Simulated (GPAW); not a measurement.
**CaF2 (Fluorite): what the settings do to the optical spectrum**

How far do the settings move the optical read-outs of CaF2 (Fluorite)?

Main program and level: GPAW 26.7.0; DFT, PBE, plane-wave PAW (GPAW data sets), scalar-relativistic, RPA, optical limit.

Most raw output is cut from this account.

## 1. Starting point

Symmetry: Fm-3m, No. 225, cubic system. The conventional cell has a = 5.462 Å, b = 5.462 Å, c = 5.462 Å, α = 90.00°, β = 90.00°, γ = 90.00°. Ca has 8 F at 2.37 Å nearest. F has 4 Ca at 2.37 Å nearest. Farther neighbours and most contacts between anions are not listed.

## 2. Ground state

The self-consistent density comes first; it also tells whether there is a gap, which decides the occupations and the need for a Drude term.

This step: DFT, PBE, plane-wave PAW (GPAW data sets), scalar-relativistic, ground state (GPAW 26.7.0).

File gs.py:

```python
from ase import Atoms
from ase.dft.bandgap import bandgap
from gpaw import GPAW, PW, FermiDirac

atoms = Atoms(['Ca', 'F', 'F'],
              cell=[[0.000000000000, 2.731000000000, 2.731000000000],
                    [2.731000000000, 0.000000000000, 2.731000000000],
                    [2.731000000000, 2.731000000000, 0.000000000000]],
              scaled_positions=[[0.000000000000, 0.000000000000, 0.000000000000],
                                [0.750000000000, 0.750000000000, 0.750000000000],
                                [0.250000000000, 0.250000000000, 0.250000000000]],
              pbc=[True, True, True])
atoms.calc = GPAW(mode=PW(500), xc='PBE', kpts={'size': (7, 7, 7), 'gamma': True},
                  occupations=FermiDirac(0.05), maxiter=150, txt='gs.txt')
print('energy (eV)', atoms.get_potential_energy())
print('Fermi level (eV)', atoms.calc.get_fermi_level())
print('valence electrons', atoms.calc.get_number_of_electrons())
print('gap (eV)', bandgap(atoms.calc, output=None)[0])
print('direct gap (eV)', bandgap(atoms.calc, direct=True, output=None)[0])
atoms.calc.write('gs.gpw')
```

Run with:

```bash
$ OMP_NUM_THREADS=1 python gs.py
```

Wall time 4.4 s (1 thread of Arm Neoverse V2, shared host); peak memory 0.13 GiB.

Numbers from this step:

- energy: -17.12 eV
- Fermi energy: 3.250 eV
- gap on the k-mesh: 7.309 eV
- direct gap on the mesh: 7.526 eV
- electrons: 24

There is a gap, 7.31 eV on this mesh (points off the mesh can give less), so no carriers' term is needed.

## 3. Bands for the response

At the fixed density, many empty bands are solved on the mesh of the response, since the spectrum sums over them.

This step: DFT, PBE, plane-wave PAW (GPAW data sets), scalar-relativistic, bands at fixed density (GPAW 26.7.0).

File nscf.py:

```python
from ase.dft.bandgap import bandgap
from gpaw import GPAW, FermiDirac

calc = GPAW('gs.gpw').fixed_density(kpts={'size': (10, 10, 10), 'gamma': True}, nbands=40, convergence={'bands': 34},
                                    occupations=FermiDirac(0.001), txt='nscf.txt')
print('gap (eV)', bandgap(calc, output=None)[0])
print('direct gap (eV)', bandgap(calc, direct=True, output=None)[0])
print('top band over the Fermi level (eV)', min(calc.get_eigenvalues(kpt=k)[33] for k in range(len(calc.get_ibz_k_points()))) - calc.get_fermi_level())
calc.write('full.gpw', mode='all')
```

Run with:

```bash
$ OMP_NUM_THREADS=1 python nscf.py
```

Elapsed: 29 s, on 1 thread; peak memory 0.18 GiB.

This step gave:

```
gap on the k-mesh : 7.283 eV
```

## 4. Dielectric function, RPA

Transitions between filled and empty bands, summed over the zone, give the optical response, so mesh, band count and broadening shape it.

The induced potential is part of this response.

This step: DFT, PBE, plane-wave PAW (GPAW data sets), scalar-relativistic, RPA, optical limit (GPAW 26.7.0).

File df.py:

```python
from gpaw.response.df import DielectricFunction

df = DielectricFunction('full.gpw', frequencies={'type': 'nonlinear', 'domega0': 0.03, 'omega2': 8},
                        ecut=60,
                        eta=0.15,
                        nbands=34,
                        txt='df.txt')
for direction in ['x']:
    df.get_dielectric_function(xc='RPA', direction=direction, filename=f'df_{direction}.csv')
```

Run with:

```bash
$ OMP_NUM_THREADS=1 python df.py
```

It took 5.6 s on 1 thread; peak memory 0.26 GiB.

This step gave:

```
electronic dielectric constant ε∞, mean over x, y and z (by symmetry where fewer were run) : 2.160
main peak of Im epsilon, first axis                                                        : 10.47 eV
centre of weight of the strongest loss peak in the window                                  : 13.19 eV
```

Values under the direct gap are tails of Lorentzian lines. Table of Im ε, E ∥ x by photon energy; read off at these points:

| photon energy (eV) | Im ε, E ∥ x |
| --- | --- |
| 0.0 | 0 |
| 0.5 | 0.00107 |
| 1.0 | 0.00218 |
| 1.5 | 0.00334 |
| 2.0 | 0.00459 |
| 2.5 | 0.00598 |
| 3.0 | 0.00757 |
| 3.5 | 0.00942 |
| 4.0 | 0.0117 |
| 4.5 | 0.0144 |
| 5.0 | 0.0180 |
| 5.5 | 0.0228 |
| 6.0 | 0.0297 |
| 6.5 | 0.0406 |
| 7.0 | 0.0620 |
| 7.5 | 0.152 |
| 8.0 | 0.379 |
| 8.5 | 0.677 |
| 9.0 | 0.808 |
| 9.5 | 1.77 |
| 10.0 | 3.65 |
| 10.5 | 4.17 |
| 11.0 | 3.26 |
| 11.5 | 2.47 |
| 12.0 | 2.04 |
| 12.5 | 1.42 |
| 13.0 | 0.736 |
| 13.5 | 0.376 |
| 14.0 | 0.332 |
| 14.5 | 0.353 |
| 15.0 | 0.494 |
| 15.5 | 0.530 |
| 16.0 | 0.598 |
| 16.5 | 0.573 |
| 17.0 | 0.583 |
| 17.5 | 0.597 |
| 18.0 | 0.555 |
| 18.5 | 0.499 |
| 19.0 | 0.558 |
| 19.5 | 0.546 |
| 20.0 | 0.460 |
| 20.5 | 0.584 |
| 21.0 | 0.588 |
| 21.5 | 0.557 |

The Im ε, E ∥ x has its highest peak at 10.4 eV. 

## 5. ALDA kernel

ALDA on top of RPA lets exchange and correlation respond too.

This step: DFT, PBE, plane-wave PAW (GPAW data sets), scalar-relativistic, linear-response TDDFT with the ALDA kernel, optical limit (GPAW 26.7.0).

df.py, as its differences from that of step 4:

```diff
@@ -8,2 +8,2 @@
 for direction in ['x']:
-    df.get_dielectric_function(xc='RPA', direction=direction, filename=f'df_{direction}.csv')
+    df.get_dielectric_function(xc='ALDA', direction=direction, filename=f'df_{direction}.csv')
```

Run with:

```bash
$ OMP_NUM_THREADS=1 python df.py
```

Wall time 6.6 s (1 thread); peak memory 0.48 GiB.

Read-outs, printed or worked out from the files:

* electronic dielectric constant ε∞, mean over x, y and z (by symmetry where fewer were run): 2.230
* main peak of Im epsilon, first axis: 10.44 eV
* centre of weight of the strongest loss peak in the window: 13.16 eV

The runs together. Im ε against photon energy; read off at these points:

| photon energy (eV) | base run | ALDA kernel |
| --- | --- | --- |
| 0.0 | 0 | 0 |
| 0.5 | 0.00107 | 0.00115 |
| 1.0 | 0.00218 | 0.00233 |
| 1.5 | 0.00334 | 0.00358 |
| 2.0 | 0.00459 | 0.00493 |
| 2.5 | 0.00598 | 0.00643 |
| 3.0 | 0.00757 | 0.00813 |
| 3.5 | 0.00942 | 0.0101 |
| 4.0 | 0.0117 | 0.0125 |
| 4.5 | 0.0144 | 0.0155 |
| 5.0 | 0.0180 | 0.0194 |
| 5.5 | 0.0228 | 0.0246 |
| 6.0 | 0.0297 | 0.0321 |
| 6.5 | 0.0406 | 0.0440 |
| 7.0 | 0.0620 | 0.0677 |
| 7.5 | 0.152 | 0.167 |
| 8.0 | 0.379 | 0.418 |
| 8.5 | 0.677 | 0.754 |
| 9.0 | 0.808 | 0.918 |
| 9.5 | 1.77 | 1.99 |
| 10.0 | 3.65 | 4.06 |
| 10.5 | 4.17 | 4.48 |
| 11.0 | 3.26 | 3.26 |
| 11.5 | 2.47 | 2.57 |
| 12.0 | 2.04 | 2.08 |
| 12.5 | 1.42 | 1.35 |
| 13.0 | 0.736 | 0.713 |
| 13.5 | 0.376 | 0.371 |
| 14.0 | 0.332 | 0.333 |
| 14.5 | 0.353 | 0.361 |
| 15.0 | 0.494 | 0.511 |
| 15.5 | 0.530 | 0.557 |
| 16.0 | 0.598 | 0.630 |
| 16.5 | 0.573 | 0.615 |
| 17.0 | 0.583 | 0.622 |
| 17.5 | 0.597 | 0.648 |
| 18.0 | 0.555 | 0.592 |
| 18.5 | 0.499 | 0.547 |
| 19.0 | 0.558 | 0.626 |
| 19.5 | 0.546 | 0.602 |
| 20.0 | 0.460 | 0.507 |
| 20.5 | 0.584 | 0.642 |
| 21.0 | 0.588 | 0.668 |
| 21.5 | 0.557 | 0.635 |

ε∞ goes from 2.16 to 2.23, the main peak goes from 10.5 to 10.4 eV and the centre of weight of the strongest loss peak stays at 13.2 eV, at about the same cost with the bands' step included (this step alone took 6.6 s, against 5.6 s).

## 6. What came out

| Quantity | Value |
| --- | --- |
| electronic dielectric constant ε∞, mean over x, y and z (by symmetry where fewer were run) (RPA) | 2.16 |
| main peak of Im epsilon, first axis | 10.5 eV |
| centre of weight of the strongest loss peak in the window, first axis | 13.2 eV |

In words: ε∞ moves in “ALDA kernel” (+3 %). On the mesh the gap is 7.28 eV and the least direct gap 7.53 eV, so on this mesh the band edges lie at different points. In the base spectrum excitons and phonon-assisted transitions are missing; PBE gaps are as a rule too small, which pulls the onset down and ε∞ up. The sum runs over mesh points, so small or evenly spaced maxima can still be ripples of the mesh. In this version of GPAW the matrix elements of the optical limit are incomplete, which can lower ε − 1 by up to a tenth where first-row anions or d states rule, and shift it by more in d metals.

[Machine, clock and banner lines and Python warnings are left out of the logs.]

[Logs are printed without paths, hosts, clocks, repeated set-up lines and the standing remarks that a program may print on its own settings, such as how far it seeks lower states.]

[Hosts, paths, dates, database ids (printed as entryN), source tags and the programs' standing remarks are cut or masked in the printed files.]
